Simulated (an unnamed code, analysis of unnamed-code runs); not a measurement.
# The complex N-V-N in C (Fd-3m) at charge 0, part 2 of 2

How does the lattice of C (Fd-3m) respond to N-V-N at charge 0, and which states lie at the filling edge? The model is a cell of 64 host atoms with 1 site emptied and 2 N put on sites of the host.

unnamed code; plane-wave PAW DFT, r2SCAN; relaxation and single points of a defect supercell.

So far: Starting point; Relaxation, r2SCAN.

## (3) Single point on the relaxed structure

Level of this step: plane-wave PAW DFT, r2SCAN; single point of a neutral defect supercell on the structure relaxed with r2SCAN (unnamed code).

The relaxed structure is kept and the sampling changed to a 2×2×2 shifted mesh. This run also reports how far each state near the gap is spread.

The sampling is now a 2×2×2 shifted mesh.

Input file q0.point/input.yaml:

```yaml
crystal:
  checkpoint: "../q0.relax_smeared.run"
  host: checkpoint
basis:
  ecutwfc: 500
  xc_grid: 2
hamiltonian:
  xc: r2scan
kpoints:
  mp_grid: { grid: [2, 2, 2], shift: [0.5, 0.5, 0.5] }
scf:
  occupations: { method: fermi_dirac, width: 0.01 }
  max_iter: 80
output:
  forces: true
  eigenvalues: true
  charged_corrections:
    epsilon: 5.87
    static_epsilon: 5.87
    defect_position: [0.5, 0.5, 0.5]
  eigenstates: { localisation: true }
  populations: true
  band_densities: [{ bands: [v1, v1] }, { bands: [c1, c1] }]
  write_density: true
  write_potential: true
  volumetric_format: npy
  elf: true
checkpoint:
  read: "../q0.relax_smeared.run"
  write: "../q0.point.run"
  compress: false
  write_wavefunctions: false
  write_every: 100000
```

Launch:

```bash
dft run input.yaml --threads 4 --pin off --max-ram 8478MiB --backend cpu --events-out ev --progress --plain --runs-dir out
```

Numbers of over 12 decimals in the logs are rounded to 6 here.

Log:

```text
[...]
Warning: the atoms were moved onto the symmetric positions of the space group found under crystal.symmetry.tolerance 1.0e-5 (fractional; [...]
Warning: checkpoint.read: the run can stay near the saved state's solution: 33 site(s) moved relative to the saved geometry (max |Δs| = 3.452e-6 fractional); [...]
crystal.checkpoint: the structure is that of <dir>, a `relax` run, at its step 7: its result, under r2scan at a charge of 0 e; 63 atoms read, 0 with a starting moment; crystal.structure_sha256 for this input is
[...]
Crystal: 63 atoms, lattice volume = 361.023 Å³
Basis set: ecut = 500 eV, 9093 PW (Γ), exchange–correlation on 108×108×108 points (8 copies of the dense FFT grid, shifted against one another)
Bands: 190, of which v1, the nominal top of the filled ones, is band 127 counted from 1 (126 counted from 0)
Symmetry: 4 space group operations
[...]
k-points: 2 of 8 (time reversal used)
[...]
SCF iter   6: F=-16108.910203 eV  HF=-16108.910203 eV  |F-HF|=6.45e-9  |Δ(HF+E_count)|=   1.31e-7  Δρ=5.54e-6  dr2=7.42e-8  dr2_τ=1.39e-8  ethr=3.94e-11  ⟨swp⟩=11.0  Hψ=2813  notcnv=0
SCF 1 converged in 6 iterations: F = -16108.910203 eV  dr2 = 7.42e-8
[...]
SCF converged after 6 iterations
Free energy (F): -16108.910203 eV
[...]
Internal energy: -16108.910203 eV  (E = F + TS)
E sigma→0 (E₀):  -16108.910203 eV
Fermi energy:    14.271317 eV
[...]
--- Forces (eV/Å), atoms counted from 1 ---
  atom   1  C      0.04679291    -0.00000000     0.00000000
  atom   2  C      0.05064734     0.01890550     0.01890550
  [... 13 atoms left out ...]
  atom  16  N      0.17995353     0.26277802    -0.26277802
  [... 6 atoms left out ...]
  atom  23  N      0.17995353    -0.26277802     0.26277802
  [... 10 atoms left out ...]
  atom  34  C      0.13997596    -0.25280247    -0.25280247
  [... 3 atoms left out ...]
  atom  38  C     -0.08755872     0.37286567     0.37286567
  [... 5 atoms left out ...]
  atom  44  C      0.10934128    -0.05203172     0.11443366
  [... 6 atoms left out ...]
  atom  51  C      0.10934128     0.11443366    -0.05203172
  [... 5 atoms left out ...]
  atom  57  C      0.13997596     0.25280247     0.25280247
  atom  58  C      0.10934128    -0.11443366     0.05203172
  atom  59  C      0.10934128     0.05203172    -0.11443366
  atom  60  C     -0.08755872    -0.37286567    -0.37286567
  [... 3 atoms left out ...]
  max |Σ_I F_I| component: 2.82e-4 eV/Å
--- Band table (eV) ---
[...]
--- Löwdin populations: 63 sites ---
  site symbol       q [e]
     0      C      3.9873
     1      C      3.9866
  [... 13 atoms left out ...]
    15      N      5.2221
  [... 6 atoms left out ...]
    22      N      5.2221
  [... 10 atoms left out ...]
    33      C      3.9775
  [... 3 atoms left out ...]
    37      C      4.0255
  [... 5 atoms left out ...]
    43      C      3.9733
  [... 6 atoms left out ...]
    50      C      3.9733
  [... 5 atoms left out ...]
    56      C      3.9775
    57      C      3.9733
    58      C      3.9733
    59      C      4.0255
  [... 3 atoms left out ...]
  spilling = 0.004230 (of n_electrons = 254.000000)
--- Band densities, each state counted as filled ---
  window                                       electrons  max residual (eV)  cut levels
  bands: [v1, v1]                               2.000000             3.5e-9           0
  bands: [c1, c1]                               2.000000             2.9e-4           0
```

It took 26 s on 4 threads of Arm Neoverse V2, shared host; peak memory 1.2 GiB; 75 s of CPU time.

Under r2SCAN at a 2×2×2 shifted mesh the largest force component on this structure is 0.37 eV/Å, so it isn't at rest in these settings.

States next to the filling edge at the first k-point, on the run's own zero (eigenstates.tsv). The participation number counts the atoms that a state is spread over, of 63; bands count from 0.

```csv
spin,band,energy (eV),occupation,participation,largest share on,share
both,121,10.948,2.00,54.7,C48,0.02
both,122,11.248,2.00,19.1,N16,0.14
both,123,11.728,2.00,45.9,N16,0.06
both,124,11.989,2.00,52.9,C38,0.04
both,125,13.133,2.00,9.5,N16,0.22
both,126,13.713,2.00,8.2,C60,0.30
both,127,14.774,0.00,5.5,C38,0.36
both,128,18.241,0.00,52.5,C26,0.03
both,129,18.248,0.00,58.2,C43,0.02
both,130,18.380,0.00,54.6,C1,0.03
both,131,18.586,0.00,58.9,C29,0.03
```

Under r2SCAN at the first k-point of a 2×2×2 shifted mesh, the highest filled state is spread over 8 of 63 atoms, and the lowest empty one, 1.06 eV above it, is spread over 6 of 63 atoms.

Valence electrons by atom (Löwdin), nearest atoms first, with the excess over far atoms of the same element, which can also hold differences between inequivalent host sites (the log counts sites from 0):

```csv
atom,distance from the centre (Å),electrons,excess
C60,1.63,4.026,0.039
C38,1.63,4.026,0.039
N23,1.69,5.222,-
N16,1.69,5.222,-
C57,2.44,3.977,-0.009
C34,2.44,3.977,-0.009
C59,2.50,3.973,-0.013
C51,2.50,3.973,-0.013
```

Smooth density of the highest filled band in the ac plane at fractional y = 0.500, through the centre, with atoms of C within 0.45 Å of it.

Values in units of 1e-2 Å⁻³, 11 rows by 16 columns, each cell a mean:
```
1.2 0.6 0.3 0.1 0.0 0.0 0.1 0.1 0.1 0.1 0.1 0.0 0.2 0.3 0.4 1.1
0.2 0.3 0.7 0.7 0.1 0.2 0.1 0.0 0.0 0.1 0.3 0.1 1.1 2.0 1.0 0.2
0.1 0.2 0.6 1.0 0.7 0.5 0.1 0.0 0.1 0.1 0.4 1.5 1.8 1.7 0.8 0.2
0.0 0.0 0.0 0.1 0.2 0.4 0.8 0.3 0.9 2.7 2.0 0.8 0.4 0.1 0.1 0.0
0.0 0.0 0.0 0.0 0.3 1.3 1.6 0.3 2.2 7.6 8.1 2.9 0.3 0.0 0.0 0.0
0.0 0.0 0.0 0.0 0.4 1.3 1.2 0.2 2.4 7.7 8.7 3.8 0.5 0.0 0.0 0.0
0.0 0.0 0.0 0.0 0.2 1.2 1.6 0.4 1.9 6.5 6.5 1.9 0.1 0.0 0.0 0.0
0.0 0.1 0.1 0.2 0.5 0.3 0.4 0.2 0.5 1.2 0.8 1.2 0.7 0.2 0.2 0.1
0.1 0.3 0.8 1.2 0.5 0.4 0.1 0.0 0.0 0.1 0.5 0.9 1.9 2.3 1.0 0.2
0.4 0.4 0.5 0.4 0.1 0.1 0.1 0.0 0.0 0.1 0.2 0.1 0.7 1.3 0.7 0.3
1.5 0.8 0.2 0.1 0.0 0.0 0.1 0.1 0.1 0.1 0.0 0.0 0.1 0.1 0.5 1.5
```
Columns run along a (7.1 Å), rows up along c (7.1 Å). Atoms in or near the plane, at fractional coordinates: C at (0.00, 0.00), C at (0.25, 0.25), C at (0.00, 0.50), C at (0.25, 0.75), C at (0.50, 0.00), C at (0.75, 0.25), C at (0.75, 0.75).

Smooth density of the lowest empty band in the ac plane at fractional y = 0.500, through the centre, with atoms of C within 0.45 Å of it.

Ten steps, logarithmic in the rise over the least value, from '0' (0.00 × 1e-2 Å⁻³) to '9' (9.62 × 1e-2 Å⁻³), each cell a mean:
```
54210000000000012135
33210111100010034422
12111111000121046641
00013200000012156641
00023310012211244320
00011320145664232100
00001111357898423320
00110001357999611221
00100001246888510110
00000000012344200000
00000001135676410000
00110001357998611210
00110101357998512321
00001210246776233210
00012320124432232110
00023200001012156531
11112211000022046641
33211111100111045531
44310001000000023224
54210000000000010145
```
Columns run along a (7.1 Å), rows up along c (7.1 Å). Atoms in or near the plane, at fractional coordinates: C at (0.00, 0.00), C at (0.25, 0.25), C at (0.00, 0.50), C at (0.25, 0.75), C at (0.50, 0.00), C at (0.75, 0.25), C at (0.75, 0.75).

ELF in the ac plane at fractional y = 0.500, through the centre, with atoms of C within 0.45 Å of it. It is the smooth field of the valence electrons, not physical close to the nuclei.

Ten even steps from '_' (0.02) to '@' (0.78), each cell a mean:
```
--%%##--____..++%%**--%%##--____..++%%**
##%%##==--::--**%%%%##@@##==--::--**%%%%
==++**######%%##**++==++**######%%##**++
__..++@@####@@%%==..__::++@@%%**@@%%--..
____==%%--..**##::______==##--__**##::__
__..++@@##--**++::____..++%%**--####--__
::--**@@@@******==..__--##@@%%##%%##==--
######**++--==****::__++%%##++==++**####
**@@%%==..__..----....**%%++::__..++@@%%
__**##::____________..**##==..____==%%--
--%%##--______::..__..**##++..__..++%%**
%%@@##++--..--****....++%%**==::--++%%%%
==++**%%%%**++**++..__==##%%%%####**++++
__..++@@%%++**++--____::**@@##**@@##--..
____==%%==__++++..______==##--__**##::__
__..++%%**==@@%%--____..++%%**--%%##--__
::--++%%%%%%@@%%++--::--**%%%%%%@@##==--
####**++++==++**##########++++==++**####
**@@##--..__::++@@%%**@@##--..__::++@@%%
__**##::______==%%--__**##::______==##--
```
Columns run along a (7.1 Å), rows up along c (7.1 Å). Atoms in or near the plane, at fractional coordinates: C at (0.00, 0.00), C at (0.25, 0.25), C at (0.00, 0.50), C at (0.25, 0.75), C at (0.50, 0.00), C at (0.75, 0.25), C at (0.75, 0.75).

## (4) A variation

The first relaxation is repeated from undisplaced atoms, with a change in its input.

Input file q0.try0/input.yaml:

```yaml
crystal:
  lattice:
    - [7.1205178, 0.0, 0.0]
    - [0.0, 7.1205178, 0.0]
    - [0.0, 0.0, 7.1205178]
  atoms:
    - { symbol: C, position: [0.0, 0.0, 0.0] }
    - { symbol: C, position: [0.0, 0.25, 0.25] }
    - { symbol: C, position: [0.25, 0.0, 0.25] }
    - { symbol: C, position: [0.25, 0.25, 0.0] }
    - { symbol: C, position: [0.125, 0.125, 0.125] }
    - { symbol: C, position: [0.125, 0.375, 0.375] }
    - { symbol: C, position: [0.375, 0.125, 0.375] }
    - { symbol: C, position: [0.375, 0.375, 0.125] }
    - { symbol: C, position: [0.0, 0.0, 0.5] }
    - { symbol: C, position: [0.0, 0.25, 0.75] }
    - { symbol: C, position: [0.25, 0.0, 0.75] }
    - { symbol: C, position: [0.25, 0.25, 0.5] }
    - { symbol: C, position: [0.125, 0.125, 0.625] }
    - { symbol: C, position: [0.125, 0.375, 0.875] }
    - { symbol: C, position: [0.375, 0.125, 0.875] }
    - { symbol: "N", position: [0.375, 0.375, 0.625] }
    - { symbol: C, position: [0.0, 0.5, 0.0] }
    - { symbol: C, position: [0.0, 0.75, 0.25] }
    - { symbol: C, position: [0.25, 0.5, 0.25] }
    - { symbol: C, position: [0.25, 0.75, 0.0] }
    - { symbol: C, position: [0.125, 0.625, 0.125] }
    - { symbol: C, position: [0.125, 0.875, 0.375] }
    - { symbol: "N", position: [0.375, 0.625, 0.375] }
    - { symbol: C, position: [0.375, 0.875, 0.125] }
    - { symbol: C, position: [0.0, 0.5, 0.5] }
    - { symbol: C, position: [0.0, 0.75, 0.75] }
    - { symbol: C, position: [0.25, 0.5, 0.75] }
    - { symbol: C, position: [0.25, 0.75, 0.5] }
    - { symbol: C, position: [0.125, 0.625, 0.625] }
    - { symbol: C, position: [0.125, 0.875, 0.875] }
    - { symbol: C, position: [0.375, 0.625, 0.875] }
    - { symbol: C, position: [0.375, 0.875, 0.625] }
[... 25 lines left out ...]
    - { symbol: C, position: [0.75, 0.5, 0.75] }
    - { symbol: C, position: [0.75, 0.75, 0.5] }
    - { symbol: C, position: [0.625, 0.625, 0.625] }
    - { symbol: C, position: [0.625, 0.875, 0.875] }
    - { symbol: C, position: [0.875, 0.625, 0.875] }
    - { symbol: C, position: [0.875, 0.875, 0.625] }
  host:
    repeats: [2, 2, 2]
    atoms:
      - { symbol: C, position: [0.0, 0.0, 0.0] }
      - { symbol: C, position: [0.0, 0.5, 0.5] }
      # ... 6 more atoms of the perfect host
basis:
  ecutwfc: 500
  xc_grid: 2
hamiltonian:
  xc: r2scan
kpoints:
  mp_grid: { grid: [1, 1, 1] }
scf:
  occupations: { method: fermi_dirac, width: 0.01 }
  max_iter: 80
output:
  forces: true
  charged_corrections:
    epsilon: 5.87
    static_epsilon: 5.87
    defect_position: [0.5, 0.5, 0.5]
relax:
  f_tol: 0.01
  max_steps: 40
  escape_saddle: false
```

Log:

```text
[...]
Crystal: 63 atoms, lattice volume = 361.023 Å³
Basis set: ecut = 500 eV, 9093 PW (Γ), exchange–correlation on 108×108×108 points (8 copies of the dense FFT grid, shifted against one another)
Bands: 190, of which v1, the nominal top of the filled ones, is band 127 counted from 1 (126 counted from 0)
Symmetry: 4 space group operations
[...]
k-points: 1
[...]
SCF iter   1: F=—  HF=-16100.735503 eV  |F-HF|=—  |Δ(HF+E_count)|=         —  Δρ=1.49e-2  dr2=9.28e-1  dr2_τ=1.23e1  ethr=1.77e-3  ⟨swp⟩=7.0  Hψ=759  notcnv=0  defer=42
[...]
SCF iter   3: F=—  HF=-16102.403915 eV  |F-HF|=—  |Δ(HF+E_count)|=   6.72e-3  Δρ=2.93e-3  dr2=1.32e-2  dr2_τ=1.77e-3  ethr=4.65e-5  ⟨swp⟩=3.0  Hψ=199  notcnv=0  defer=12
automatic band count: iteration 3 solves 147 bands in place of 190: the levels show a gap, and the empty bands left out lie too high to hold charge; the band table lists the bands solved (type scf.n_extra_bands for more)
SCF iter   4: F=—  HF=-16102.404036 eV  |F-HF|=—  |Δ(HF+E_count)|=   1.21e-4  Δρ=4.30e-4  dr2=4.71e-4  dr2_τ=1.22e-4  ethr=5.21e-6  ⟨swp⟩=2.0  Hψ=193  notcnv=0  defer=12
[...]
SCF iter   7: F=-16102.404065 eV  HF=-16102.404065 eV  |F-HF|=1.01e-8  |Δ(HF+E_count)|=   2.91e-7  Δρ=6.84e-6  dr2=1.09e-7  dr2_τ=2.02e-8  ethr=9.84e-10  ⟨swp⟩=4.0  Hψ=453  notcnv=0
SCF 1 converged in 7 iterations: F = -16102.404065 eV  dr2 = 1.09e-7
[...]
relax step   1: F+E_penalty+E_count = -16102.40406473 eV  Δ(F+E_penalty+E_count) = +0.000e0 eV  max|allowed force component| = 3.483e0 eV/Å  Δτ_max = 0.0000 Å  (7 SCF iters, dr2 threshold 2.50e-6 eV, accepted)
[...]
relax step   2: F+E_penalty+E_count = -16103.39092848 eV  Δ(F+E_penalty+E_count) = -9.869e-1 eV  max|allowed force component| = 9.365e-1 eV/Å  Δτ_max = 0.1238 Å  (5 SCF iters, dr2 threshold 1.00e-4 eV, accepted)
[...]
relax step   5: F+E_penalty+E_count = -16103.66870501 eV  Δ(F+E_penalty+E_count) = -1.527e-3 eV  max|allowed force component| = 4.315e-2 eV/Å  Δτ_max = 0.0046 Å  (4 SCF iters, dr2 threshold 1.05e-6 eV, accepted)
[...]
relax step   7: F+E_penalty+E_count = -16103.66903064 eV  Δ(F+E_penalty+E_count) = -1.359e-5 eV  max|allowed force component| = 2.678e-3 eV/Å  Δτ_max = 0.0006 Å  (3 SCF iters, accepted)
NSCF: frozen V_eff on 1 k-points
[...]
SCF 8 converged in 2 iterations: F = -16103.669031 eV  dr2 = 1.24e-8
[...]
SCF converged after 2 iterations
Free energy (F): -16103.669031 eV
[...]
Internal energy: -16103.669031 eV  (E = F + TS)
E sigma→0 (E₀):  -16103.669031 eV
Fermi energy:    14.685490 eV
[...]
--- Forces (eV/Å), atoms counted from 1 ---
  atom   1  C     -0.00003455     0.00000000    -0.00000000
  atom   2  C     -0.00084579    -0.00043374    -0.00043374
  [... 9 atoms left out ...]
  atom  12  C     -0.00120476    -0.00062890     0.00035178
  [... 3 atoms left out ...]
  atom  16  N      0.00094084    -0.00012966     0.00012966
  [... 2 atoms left out ...]
  atom  19  C     -0.00120476     0.00035178    -0.00062890
  [... 3 atoms left out ...]
  atom  23  N      0.00094084     0.00012966    -0.00012966
  [... 3 atoms left out ...]
  atom  27  C     -0.00120476    -0.00035178     0.00062890
  atom  28  C     -0.00120476     0.00062890    -0.00035178
  [... 9 atoms left out ...]
  atom  38  C      0.00265460    -0.00013582    -0.00013582
  [... 3 atoms left out ...]
  atom  42  C     -0.00094539    -0.00045644     0.00045644
  [... 7 atoms left out ...]
  atom  50  C     -0.00094539     0.00045644    -0.00045644
[...]
atom  60  C      0.00265460     0.00013582     0.00013582
[...]
max |Σ_I F_I| component: 1.24e-3 eV/Å
--- Band table (eV) ---
[...]
--- Relaxed structure (7 steps of the walk, 7 accepted, 0 SCFs on fresh bases) ---
  F+E_penalty+E_count = -16103.66903064 eV   max|allowed force component| = 2.678e-3 eV/Å
  atoms:
    - { symbol: C, position: [-2.3244211146854077e-5, 0, 0] }
    - { symbol: C, position: [0.001332, 0.250838, 0.250838] }
[...]
- { symbol: C, position: [0.249902, 0.250453, 0.506360] }
[...]
- { symbol: N, position: [0.363312, 0.362822, 0.637178] }
[...]
- { symbol: C, position: [0.249902, 0.506360, 0.250453] }
[...]
- { symbol: N, position: [0.363312, 0.637178, 0.362822] }
[...]
- { symbol: C, position: [0.249902, 0.493640, 0.749547] }
    - { symbol: C, position: [0.249902, 0.749547, 0.493640] }
[...]
- { symbol: C, position: [0.639140, 0.371290, 0.371290] }
    [... 3 atoms left out ...]
    - { symbol: C, position: [0.494174, 0.249973, 0.750027] }
    [... 7 atoms left out ...]
    - { symbol: C, position: [0.494174, 0.750027, 0.249973] }
    [... 9 atoms left out ...]
    - { symbol: C, position: [0.639140, 0.628710, 0.628710] }
    [... 3 atoms left out ...]
```

Run time: 34 s. Hardware: 4 threads; peak memory 0.6 GiB.

The change under test: symmetric start. Keys that steer the run, such as step limits, occupations and the start, can differ too, as the input shows.

The steps of the relaxation:

```
step  energy less that of the first step (eV)  largest force component (eV/Å)
   1                                   0.0000                          3.4829
   2                                  -0.9869                          0.9365
   3                                  -1.2310                          0.2843
   4                                  -1.2631                          0.1065
   5                                  -1.2646                          0.0432
   6                                  -1.2650                          0.0106
   7                                  -1.2650                          0.0027
```

The run keeps the 4 symmetry operations that it works with, so distortions that break them were not tested.

The atoms that moved most (Å):

| atom | dx | dy | dz | length |
| --- | --- | --- | --- | --- |
| N16 | -0.083 | -0.087 | 0.087 | 0.148 |
| N23 | -0.083 | 0.087 | -0.087 | 0.148 |
| C38 | 0.101 | -0.026 | -0.026 | 0.107 |
| C60 | 0.101 | 0.026 | 0.026 | 0.107 |
| C34 | -0.002 | 0.053 | 0.053 | 0.076 |
| C57 | -0.002 | -0.053 | -0.053 | 0.076 |
| C19 | -0.001 | 0.045 | 0.003 | 0.045 |
| C12 | -0.001 | 0.003 | 0.045 | 0.045 |

With the change (symmetric start) the relaxation ends 0.000 eV above the first, level with it.

## (5) Outcome

| Item | Value |
| --- | --- |
| charge | 0 |
| total moment | none, the run has no spin polarisation |
| energy gained in the first finished relaxation of this state as set up | 4.72 eV, from the randomly displaced start |
| largest displacement from the ideal sites | 0.15 Å |
| atoms nearest to the centre | C 1.63, C 1.63, N 1.69, N 1.69, C 2.44, C 2.44 Å |
| highest filled state at the first k-point | spread over 8 of 63 atoms |
| lowest empty state at the first k-point | 1.06 eV above it, spread over 6 of 63 atoms |

At charge 0 the cell relaxes by 4.72 eV from its start (a figure that depends in part on that start) in its first finished relaxation; after the last one (r2SCAN) atoms stand up to 0.15 Å from the ideal sites; at the first k-point the highest filled state is spread over 8 of 63 atoms and the lowest empty one lies 1.06 eV above it. place-levels (r2SCAN) holds charge 0 at 0 μB, and puts (0/−1) at 2.27 eV above the valence top, with a gap of 4.36 eV. The energy fell by 4.720 eV from the randomly displaced start; against the sites as typed, N16 ends farthest off, by 0.15 Å, once the mean shift is taken out. With the change (symmetric start) the relaxation ends 0.000 eV above the first, level with it. Keep in mind: the images are only 7.1 Å apart; r2SCAN makes the gap too small and tends to spread out bound carriers; force components of up to 0.37 eV/Å remain in a run at the final settings.

[Logs are printed without paths, hosts, clocks, repeated set-up lines and the standing remarks that a program may print on its own settings, such as how far it seeks lower states.]

[Hosts, paths, dates, database ids (printed as entryN), source tags and the programs' standing remarks are cut or masked in the printed files.]

[A defect's name tells the site on which it was built; relaxed atoms can leave that site.]

[For some hosts the program warned that the k-mesh of the response run may be too coarse for force constants and the static dielectric constant; such warnings are not shown here.]
